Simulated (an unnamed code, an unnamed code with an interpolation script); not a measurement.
## MoSe2 (P6_3/mmc): quasiparticle bands by Wannier interpolation

Aim: the G0W0 bands of MoSe2 (P6_3/mmc) along the symmetry lines, with the gap off the mesh.

Calculated with the unnamed code; LDA, Wannier functions and G0W0, plane waves, PAW.

The database entry behind the starting cell has ideal inner coordinates that were not refined, so it need not match the best structure at ambient conditions.

**1. The structure**

The structure is hexagonal, space group P6_3/mmc (No. 194). Conventional cell: a = 3.288 Å, b = 3.288 Å, c = 12.900 Å, α = 90.00°, β = 90.00°, γ = 120.00°. Mo has 6 Se at 2.49 Å nearest. Se has 3 Mo at 2.49 Å nearest. Farther neighbours and most contacts between anions are not listed.

The cell and positions come from the Crystallography Open Database and are kept as given unless a step says otherwise.

**2. LDA bands**

The cheap functional maps the bands first; the places of the edges decide which points the dearer methods must see.

This step: DFT, LDA, plane waves, PAW; PAW set soft_1.

File input.yaml:

```yaml
crystal:
  lattice:
    - [3.288, 0.0, 0.0]
    - [-1.644, 2.8474915276, 0.0]
    - [0.0, 0.0, 12.9]
  atoms:
    - { symbol: Mo, position: [0.3333333333, 0.6666666667, 0.25] }
    - { symbol: Mo, position: [0.6666666667, 0.3333333333, 0.75] }
    - { symbol: Se, position: [0.3333333333, 0.6666666667, 0.625] }
    - { symbol: Se, position: [0.6666666667, 0.3333333333, 0.125] }
    - { symbol: Se, position: [0.3333333333, 0.6666666667, 0.875] }
    - { symbol: Se, position: [0.6666666667, 0.3333333333, 0.375] }
kpoints:
  mp_grid: { grid: [6, 6, 2] }
  band_path:
    path:
      - [[0.0, 0.0, 0.0], [0.5, 0.0, 0.0], [0.33333333, 0.33333333, 0.0], [0.0, 0.0, 0.0], [0.0, 0.0, 0.5], [0.5, 0.0, 0.5], [0.33333333, 0.33333333, 0.5], [0.0, 0.0, 0.5]]
      - [[0.5, 0.0, 0.5], [0.5, 0.0, 0.0]]
      - [[0.33333333, 0.33333333, 0.5], [0.33333333, 0.33333333, 0.0]]
    npoints: 10
hamiltonian:
  xc: lda
  pseudopotentials: { kind: paw, paw: { folder: soft_1 }, xc_functional: pbe }
scf:
  occupations: { method: fermi_dirac, width: 0.02 }
  n_extra_bands: 64
output:
  eigenvalues: true
  fatbands: true
  write_density: true
  write_potential: true
  elf: true
  volumetric_format: npy
```

Launch:

```
$ dft run input.yaml --threads 3 --pin off --max-ram 92160MiB --backend cuda --events-out ev --progress --plain --runs-dir out --devices 1 --max-vram 13GiB
```

Numbers of over 12 decimals in the logs are rounded to 6 here.

The program printed:

```text
scf.n_extra_bands = 64 over 46 filled bands (N_el = 92.0): the run solves 110 bands
GPUs: using 1 of 1 available (devices: 1).
Engine: dft, x86_64-unknown-linux-gnu
Pseudopotentials: kind: paw
Pseudopotential: Mo, paw, valence charge 14, recommended cutoff 420 eV (normal), soft_1/Mo.paw
Pseudopotential: Se, paw, valence charge 16, recommended cutoff 420 eV (normal), soft_1/Se.paw
Functional definition: SPW92
  exchange = slater_x
  correlation = pw_c
device memory: the entry about to start is reckoned to put 5.6 GiB on a device that reports 49.8 GiB free (of which the cap on the GPU budget leaves the run 13.0 GiB)
GPU FFT provider: cuFFT
GPU libraries: cuBLAS 13.8.2, cuFFT 12.4.0, cuSOLVER 12.3.4
Crystal: 6 atoms, lattice volume = 120.777 Å³
Basis set: ecut = 420 eV, 2395 PW (Γ)
Bands: 110, of which v1, the nominal top of the filled ones, is band 46 counted from 1 (45 counted from 0)
Symmetry: 24 space group operations
Space group: P63/mmc (ITA 194), of the structure as read, at distance tolerance 4.9e-5 Å
k-points: 14 of 72
Non-local potential: Mo, projectors of the file, l = 0: 3, l = 1: 2, l = 2: 2, l = 3: 1
Non-local potential: Se, projectors of the file, l = 0: 2, l = 1: 2, l = 2: 3, l = 3: 1
PAW form: soft (Blöchl's): semilocal exchange-correlation on the pseudo side does not see the compensation charge
PAW frozen core: Mo, regenerated for the run's functional, and the local potential with it (the file was generated under x = pbe(κ = 0.804, μ = 0.219515), c = pbe(β = 0.066725))
PAW frozen core: Se, regenerated for the run's functional, and the local potential with it (the file was generated under x = pbe(κ = 0.804, μ = 0.219515), c = pbe(β = 0.066725))
PAW one-centre angular grid: Mo, 590 points (default); XC on 64 Gauss nodes
PAW one-centre angular grid: Se, 590 points (default); XC on 64 Gauss nodes
Initial density: superposition of atomic densities (chi_scale 0.1, normalization cell, long waves kept (reshape's long-wave potential 0.08 eV rms))
Initial wavefunctions: pseudopotential atomic-orbital guess
GPU buffer pool allocated for 51840 grid points (all kernels)
GPU transforms: local potential and band sums: pruned to the plane-wave sphere, on 24×24×90
Functional: x = slater, c = lda
SCF iter   1: F=—  HF=-31224.612518 eV  |F-HF|=—  |Δ(HF+E_count)|=         —  Δρ=4.32e-2  dr2=4.87e0  ethr=3.10e-3  ⟨swp⟩=6.0  Hψ=7339  notcnv=0  defer=307
preconditioner: auto → Resta (q_TF=auto, 2.607 Å⁻¹)  ε∞=1.8  [insulator: Δε(μ)=0.442 eV  Ē_g=22.759 eV  σ=0.020 eV  W_gap=1.00  n_scr=40 (ndim 8)  ℏωp=20.3 eV  f_vac=0.026  D(μ)=0.00/eV (n_scr^D=0)  ε∞_Penn≈1.8]
SCF iter   2: F=—  HF=-31223.415285 eV  |F-HF|=—  |Δ(HF+E_count)|=    1.20e0  Δρ=2.92e-2  dr2=1.45e0  ethr=3.10e-3  ⟨swp⟩=2.0  Hψ=1887  notcnv=0  defer=786
SCF iter   3: F=—  HF=-31223.365348 eV  |F-HF|=—  |Δ(HF+E_count)|=   4.99e-2  Δρ=2.13e-2  dr2=1.57e0  ethr=1.58e-3  ⟨swp⟩=2.0  Hψ=1058  notcnv=0  defer=787
SCF iter   4: F=—  HF=-31223.148308 eV  |F-HF|=—  |Δ(HF+E_count)|=   2.17e-1  Δρ=6.53e-3  dr2=3.30e-2  ethr=1.58e-3  ⟨swp⟩=1.7  Hψ=1832  notcnv=0  defer=784
SCF iter   5: F=—  HF=-31223.140170 eV  |F-HF|=—  |Δ(HF+E_count)|=   8.14e-3  Δρ=9.20e-4  dr2=1.34e-3  ethr=3.59e-5  ⟨swp⟩=2.1  Hψ=1073  notcnv=0  defer=784
SCF iter   6: F=—  HF=-31223.140153 eV  |F-HF|=—  |Δ(HF+E_count)|=   1.73e-5  Δρ=2.47e-4  dr2=5.08e-5  ethr=1.45e-6  ⟨swp⟩=2.5  Hψ=1262  notcnv=0  defer=784
SCF iter   7: F=—  HF=-31223.140186 eV  |F-HF|=—  |Δ(HF+E_count)|=   3.27e-5  Δρ=9.71e-5  dr2=2.50e-5  ethr=5.52e-8  ⟨swp⟩=2.4  Hψ=1423  notcnv=0  defer=784
SCF iter   8: F=-31223.140183 eV  HF=-31223.140183 eV  |F-HF|=7.22e-9  |Δ(HF+E_count)|=   3.26e-6  Δρ=7.61e-6  dr2=8.61e-8  ethr=1.09e-10  ⟨swp⟩=11.1  Hψ=9820  notcnv=0
SCF 1 converged in 8 iterations: F = -31223.140183 eV  dr2 = 8.61e-8
[...]
device memory: the entry about to start is reckoned to put 4.4 GiB on a device that reports 50.5 GiB free (of which the cap on the GPU budget leaves the run 13.0 GiB)
NSCF: frozen V_eff on 93 k-points
SCF converged after 8 iterations
Free energy (F): -31223.140183 eV
Harris-Foulkes:  -31223.140183 eV  (|F-HF|=7.22e-9)
Internal energy: -31223.140183 eV  (E = F + TS)
E sigma→0 (E₀):  -31223.140183 eV
Fermi energy:    12.341318 eV
--- Per-component energies (eV) ---
  E_band       = -1692.421346
  E_kinetic    = 1296.871946
  E_local      = -13057.016917  (includes V_loc(G=0)·N_el)
  E_nonlocal   = -1093.333672
  E_hartree    = 6535.285940
  E_xc         = -692.924701
  E_vxc        = -805.435974  (∫ρ·V_xc dr)
  E_paw        = -14383.470016  (= ΣΔE_a)
  E_vpaw       = -1104.073623  (= ΣTr[D̂ρ^β])
  E_aug_tail   = -0.001422  (compensation charges beyond the density's cutoff)
  E_ewald      = -9838.366413
  E_core_change = 9.815071  (= ΣΔE_core)
  E_smearing   = -0.000000  (= −TS)
  E_closure    = -0.000000  (closes the sum)
  Σ components = -31223.140183   (vs F -31223.140183, Δ=0.00e0)
--- Band table (eV; the first three rows and the last of 14) ---
  k-point 0: bands = [... 42 lower, 10.1075, 10.8342, 11.0798, 11.9451, 14.3358, 14.3358, 14.3861, 14.3861, ... 60 higher]
  k-point 1: bands = [... 42 lower, 10.0880, 10.0880, 11.7504, 11.7504, 14.3529, 14.3529, 14.3529, 14.3529, ... 60 higher]
  k-point 2: bands = [... 42 lower, 10.1324, 10.8148, 11.1175, 11.2560, 13.4924, 13.7542, 14.0679, 14.1045, ... 60 higher]
  k-point 13: bands = [... 42 lower, 9.3465, 9.3465, 11.3387, 11.3387, 12.8132, 12.8132, 14.1059, 14.1059, ... 60 higher]
```

Run time: 19 s. Hardware: 1 × NVIDIA H100 80GB HBM3 (shared by 6 runs) with 3 threads of AMD EPYC 7R13 (Zen 3), shared host; peak memory 1 GiB; 32 s of CPU time.

Numbers from this step:

| Item | Value |
| --- | --- |
| filled bands | 46 |
| gap | 0.8249 eV |
| valence top at | Γ |
| conduction bottom at | k = (0.200, 0.200, 0.000) |
| least direct gap | 1.371 eV |

The gap is indirect, with the least direct gap 0.55 eV higher.

Electronic bands along the path, in eV, zero at the top of the highest nominally filled band:

```tsv
point	band 43	band 44	band 45	band 46	band 47	band 48	band 49	band 50
Γ	-1.84	-1.11	-0.87	0.00	2.39	2.39	2.44	2.44
halfway	-2.09	-1.39	-1.32	-1.27	1.14	1.73	1.89	1.95
M	-1.40	-1.32	-1.22	-1.20	1.35	1.40	1.70	1.97
halfway	-2.52	-2.11	-0.96	-0.77	1.24	1.34	2.03	2.19
K	-2.45	-2.45	-0.69	-0.51	0.87	0.87	1.70	2.65
halfway	-1.55	-1.33	-1.31	-1.30	0.83	1.59	1.61	1.65
Γ	-1.84	-1.11	-0.87	0.00	2.39	2.39	2.44	2.44
halfway	-1.84	-1.66	-0.49	-0.04	2.39	2.39	2.43	2.43
A	-1.86	-1.86	-0.19	-0.19	2.41	2.41	2.41	2.41
halfway	-1.83	-1.83	-1.26	-1.26	1.47	1.47	1.83	1.83
L	-1.30	-1.30	-1.26	-1.26	1.37	1.37	1.85	1.85
halfway	-2.36	-2.36	-0.86	-0.86	1.30	1.30	2.08	2.08
H	-2.60	-2.60	-0.61	-0.61	0.87	0.87	2.16	2.16
halfway	-1.48	-1.48	-1.31	-1.31	1.15	1.15	1.73	1.73
A	-1.86	-1.86	-0.19	-0.19	2.41	2.41	2.41	2.41
jump to L	-1.30	-1.30	-1.26	-1.26	1.37	1.37	1.85	1.85
halfway	-1.37	-1.30	-1.23	-1.23	1.36	1.39	1.75	1.94
M	-1.40	-1.32	-1.22	-1.20	1.35	1.40	1.70	1.97
jump to H	-2.60	-2.60	-0.61	-0.61	0.87	0.87	2.16	2.16
halfway	-2.52	-2.52	-0.66	-0.54	0.87	0.87	1.83	2.55
K	-2.45	-2.45	-0.69	-0.51	0.87	0.87	1.70	2.65
```

Electrostatic potential energy in the ac plane at fractional y = 0.333, with atoms of Mo and Se within 0.2 Å of it. With pseudopotentials it is smooth inside the atoms' cores, unlike the true potential.

Ten even steps from '_' (-38 eV) to '@' (16 eV), each cell a mean:
```
@@@@@@@@@@@@@@@@@@@@@@@@@@@@@@@@@@
@@@@%%%%%%@@@@@@@@@@@@@@@@@@@@@@@@
%%########%%%%@@@@@@@@@@@@@@@@@@@@
%%%%######%%%%%%%%%%%%%%%%%%%%%%%%
%%%%@@@@%%%%%%##++--::..::::==**##
##%%@@@@@@%%##==______________..++
%%%%@@@@@@%%##++::____________--**
%%%%%%%%%%%%%%%%##**++==++++**##%%
%%##########%%%%@@@@@@@@@@@@@@@@%%
%%%%######%%%%@@@@@@@@@@@@@@@@@@@@
@@@@@@@@@@@@@@@@@@@@@@@@@@@@@@@@@@
@@@@@@@@@@@@@@@@@@@@@@@@@@@@@@@@@@
@@@@@@@@@@@@@@@@@@@@@@@@@@@@@@@@@@
@@@@@@@@@@@@@@%%##************##%%
%%@@@@@@@@@@%%**++##@@@@@@@@**++**
%%@@@@@@@@%%%%**++**%%%%%%##++++##
%%%%%%%%%%%%%%%%####********##%%%%
####******####%%%%@@@@@@@@@@@@%%%%
%%##****####%%%%%%%%%%%%%%%%%%%%%%
%%%%%%%%%%%%%%%%**************##%%
%%@@@@@@@@@@%%**++##@@@@@@@@**++**
%%@@@@@@@@@@%%**++**%%%%%%##**++##
@@@@@@@@@@@@@@@@%%############%%@@
@@@@@@@@@@@@@@@@@@@@@@@@@@@@@@@@@@
```
Columns run along a (3.3 Å; values clipped at the 3rd and 97th percentile), rows up along c (12.9 Å). Atoms in or near the plane, at fractional coordinates: Mo at (0.67, 0.75), Se at (0.67, 0.12), Se at (0.67, 0.38).

Valence density in the ac plane at fractional y = 0.333, with atoms of Mo and Se within 0.2 Å of it. It is the smooth field of the valence electrons, not physical close to the nuclei.

Values in e/Å³, 24 rows by 14 columns, each cell a mean:
```
 0  0  0  0  0  0  0  0  0  0  0  0  0  0
 0  0  0  0  0  0  0  0  0  0  0  0  0  0
 0  0  1  1  0  0  0  0  0  0  0  0  0  0
 0  0  1  0  0  0  0  0  0  0  0  0  0  0
 0  0  0  0  0  0  1  1  2  3  3  2  1  1
 0  0  0  0  0  1  2  4  6  7  6  5  3  1
 0  0  0  0  0  1  1  3  5  6  5  4  2  1
 0  0  0  0  0  0  0  1  1  1  1  1  1  0
 0  1  1  1  0  0  0  0  0  0  0  0  0  0
 0  0  0  0  0  0  0  0  0  0  0  0  0  0
 0  0  0  0  0  0  0  0  0  0  0  0  0  0
 0  0  0  0  0  0  0  0  0  0  0  0  0  0
 0  0  0  0  0  0  0  0  0  0  0  0  0  0
 0  0  0  0  0  0  0  1  1  2  2  1  1  0
 0  0  0  0  0  1  1  4 15 34 26  8  2  1
 0  0  0  0  0  1  1  2  8 18 14  5  1  1
 0  0  0  0  0  0  0  1  1  1  1  1  1  0
 0  1  1  1  1  0  0  0  0  0  0  0  0  0
 0  0  1  1  0  0  0  0  0  0  0  0  0  0
 0  0  0  0  0  0  1  1  1  2  2  1  1  1
 0  0  0  0  0  1  1  4 16 35 27  8  2  1
 0  0  0  0  0  0  1  2  8 17 13  5  1  1
 0  0  0  0  0  0  0  0  1  1  1  1  0  0
 0  0  0  0  0  0  0  0  0  0  0  0  0  0
```
Columns run along a (3.3 Å), rows up along c (12.9 Å). Atoms in or near the plane, at fractional coordinates: Mo at (0.67, 0.75), Se at (0.67, 0.12), Se at (0.67, 0.38).

**3. Wannier functions (Mo:4d Se:4p) on 12×12×4**

Localised functions give a small Hamiltonian that interpolates between mesh points at no cost.

This step: maximally localised Wannier functions, LDA, plane waves, PAW; PAW set soft_1.

input.yaml, the sections that differ from step 2:

```yaml
kpoints:
  mp_grid: { grid: [6, 6, 2] }
scf:
  occupations: { method: fixed }
  n_extra_bands: 64
output:
  wannier:
    kmesh: [12, 12, 4]
    projections: [{ species: Mo, l: d, shell: 4 }, { species: Se, l: p, shell: 4 }]
    minimise: true
    write_hr: true
    seedname: w
    conv_tol: 1.0e-06
    max_iter: 20000
    stability_check: false
    disentanglement:
      window: [5.12, 17.47]
      frozen_window: [5.12, 14.47]
      conv_tol: 1.0e-08
# crystal, hamiltonian: as in step 2
```

The program printed:

```text
[...]
GPUs: using 1 of 1 available (devices: 1).
[...]
GPU FFT provider: cuFFT
GPU libraries: cuBLAS 13.8.2, cuFFT 12.4.0, cuSOLVER 12.3.4
Crystal: 6 atoms, lattice volume = 120.777 Å³
Basis set: ecut = 420 eV, 2395 PW (Γ)
Bands: 110, of which v1, the nominal top of the filled ones, is band 46 counted from 1 (45 counted from 0)
Symmetry: 24 space group operations
[...]
k-points: 14 of 72
[...]
GPU buffer pool allocated for 51840 grid points (all kernels)
[...]
SCF iter   1: F=—  HF=-31224.612541 eV  |F-HF|=—  |Δ(HF+E_count)|=         —  Δρ=4.32e-2  dr2=4.87e0  ethr=3.10e-3  ⟨swp⟩=4.1  Hψ=5226  notcnv=0  defer=802
[...]
SCF iter   8: F=-31223.140183 eV  HF=-31223.140183 eV  |F-HF|=7.71e-10  |Δ(HF+E_count)|=   3.25e-6  Δρ=7.42e-6  dr2=7.85e-8  ethr=1.09e-10  ⟨swp⟩=12.7  Hψ=11179  notcnv=0
SCF 1 converged in 8 iterations: F = -31223.140183 eV  dr2 = 7.85e-8
[...]
NSCF: frozen V_eff on 14 k-points
the band table was solved once the SCF had ended and its energy, with any forces and stress, was formed, with the checks that follow a solve (6171 applications of the Hamiltonian). They found nothing against the state; the energy, forces and stress were not computed again (output.eigenvalues in the input reference)
[...]
the Wannier pass solved 61 of the 576 points of its mesh, and has the states at the others by symmetry: states obtained by the crystal's operations at points that were solved too leave a residual of 4.24e-13 eV (read by the count's bands and the next), within 6.67e-6 eV
SCF converged after 8 iterations
Free energy (F): -31223.140183 eV
[...]
Internal energy: -31223.140183 eV  (E = F + TS)
E sigma→0 (E₀):  -31223.140183 eV
Fermi energy:    11.945086 eV
[...]
--- Band table (eV; the first three rows and the last of 14) ---
  k-point 0: bands = [... 42 lower, 10.1075, 10.8342, 11.0798, 11.9451, 14.3358, 14.3358, 14.3861, 14.3861, ... 60 higher]
  k-point 1: bands = [... 42 lower, 10.0880, 10.0880, 11.7504, 11.7504, 14.3529, 14.3529, 14.3529, 14.3529, ... 60 higher]
  k-point 2: bands = [... 42 lower, 10.1324, 10.8148, 11.1175, 11.2560, 13.4924, 13.7541, 14.0679, 14.1045, ... 60 higher]
  k-point 13: bands = [... 42 lower, 9.3465, 9.3465, 11.3387, 11.3387, 12.8132, 12.8132, 14.1059, 14.1059, ... 60 higher]
Wannier search: line search 1 of at most 20000: gauge-dependent spread (as the search counts it) 2.9965521 Å², largest recent change 2.3e-1 Å² against conv_tol 1.0e-6 Å², 0 stops escaped
[...]
```

Run time: 57 s. Hardware: 1 × NVIDIA H100 80GB HBM3 (shared by 6 runs) with 3 threads; peak memory 2 GiB.

This step gave:

* gauge-invariant spread: 41.04 Å²
* diagonal spread: 0.06244 Å²
* off-diagonal spread: 2.497 Å²
* total spread: 43.60 Å²
* least projectability: 0.5605
* localisation steps: 1802
* disentanglement steps: 20
* r.m.s. interpolation error: 3.45e-4 eV
* r.m.s. error near the gap: 4.70e-4 eV

Near the gap the model misses directly solved bands by 0.5 meV r.m.s. and by 6 meV at most in the window tested. This tests the starting bands, not the corrections carried with them.

Wannier functions, by row:

```tsv
function	x (Å)	y (Å)	z (Å)	spread (Å²)	nearest atom	distance (Å)
1	0	1.904	3.225	1.542	Mo1	0.005
2	0	1.855	3.225	2.026	Mo1	0.044
3	0	1.942	3.225	2.026	Mo1	0.044
4	0	1.775	3.225	1.744	Mo1	0.123
5	0	2.015	3.225	1.748	Mo1	0.116
6	1.644	0.944	9.675	1.542	Mo2	0.005
7	1.644	0.993	9.675	2.026	Mo2	0.044
8	1.644	0.905	9.675	2.026	Mo2	0.044
9	1.644	1.072	9.675	1.744	Mo2	0.123
10	1.644	0.833	9.675	1.748	Mo2	0.116
11	0	1.891	7.976	2.247	Se3	0.086
12	0	1.886	8.101	2.054	Se3	0.041
13	0	1.918	8.101	2.055	Se3	0.043
14	1.644	0.956	1.526	2.247	Se4	0.086
15	1.644	0.962	1.651	2.054	Se4	0.041
16	1.644	0.93	1.651	2.055	Se4	0.043
17	0	1.891	11.37	2.247	Se5	0.086
18	0	1.886	11.25	2.054	Se5	0.041
19	0	1.918	11.25	2.055	Se5	0.043
20	1.644	0.956	4.924	2.247	Se6	0.086
21	1.644	0.962	4.799	2.054	Se6	0.041
22	1.644	0.93	4.799	2.055	Se6	0.043
```

Frozen up to 2.52 eV; above it the model need not follow the bands. The electronic bands at the labelled points (eV, zero at the valence-band top):

(Unchanged from step 2.)

The same for Kohn-Sham, solved directly:

```tsv
point	band 43	band 44	band 45	band 46	band 47	band 48	band 49	band 50
Γ	-1.84	-1.11	-0.87	0.00	2.39	2.39	2.44	2.44
M	-1.40	-1.32	-1.22	-1.20	1.35	1.40	1.70	1.97
K	-2.45	-2.45	-0.69	-0.51	0.87	0.87	1.70	2.65
Γ	-1.84	-1.11	-0.87	0.00	2.39	2.39	2.44	2.44
A	-1.86	-1.86	-0.19	-0.19	2.41	2.41	2.41	2.41
L	-1.30	-1.30	-1.26	-1.26	1.37	1.37	1.85	1.85
H	-2.60	-2.60	-0.61	-0.61	0.87	0.87	2.16	2.16
A	-1.86	-1.86	-0.19	-0.19	2.41	2.41	2.41	2.41
L	-1.30	-1.30	-1.26	-1.26	1.37	1.37	1.85	1.85
M	-1.40	-1.32	-1.22	-1.20	1.35	1.40	1.70	1.97
H	-2.60	-2.60	-0.61	-0.61	0.87	0.87	2.16	2.16
K	-2.45	-2.45	-0.69	-0.51	0.87	0.87	1.70	2.65
```

(Continued in part 2 of 2.)

[Paths, hosts, dates, memory and timing lines, banners, echoed tables and standing remarks are left out of the program output.]

[Logs are printed without paths, hosts, clocks, repeated set-up lines and the standing remarks that a program may print on its own settings, such as how far it seeks lower states.]

[Runs of the session that timed out or met a known fault of the program may be left out.]

[Hosts, paths, dates, database ids (printed as entryN), source tags and the programs' standing remarks are cut or masked in the printed files.]
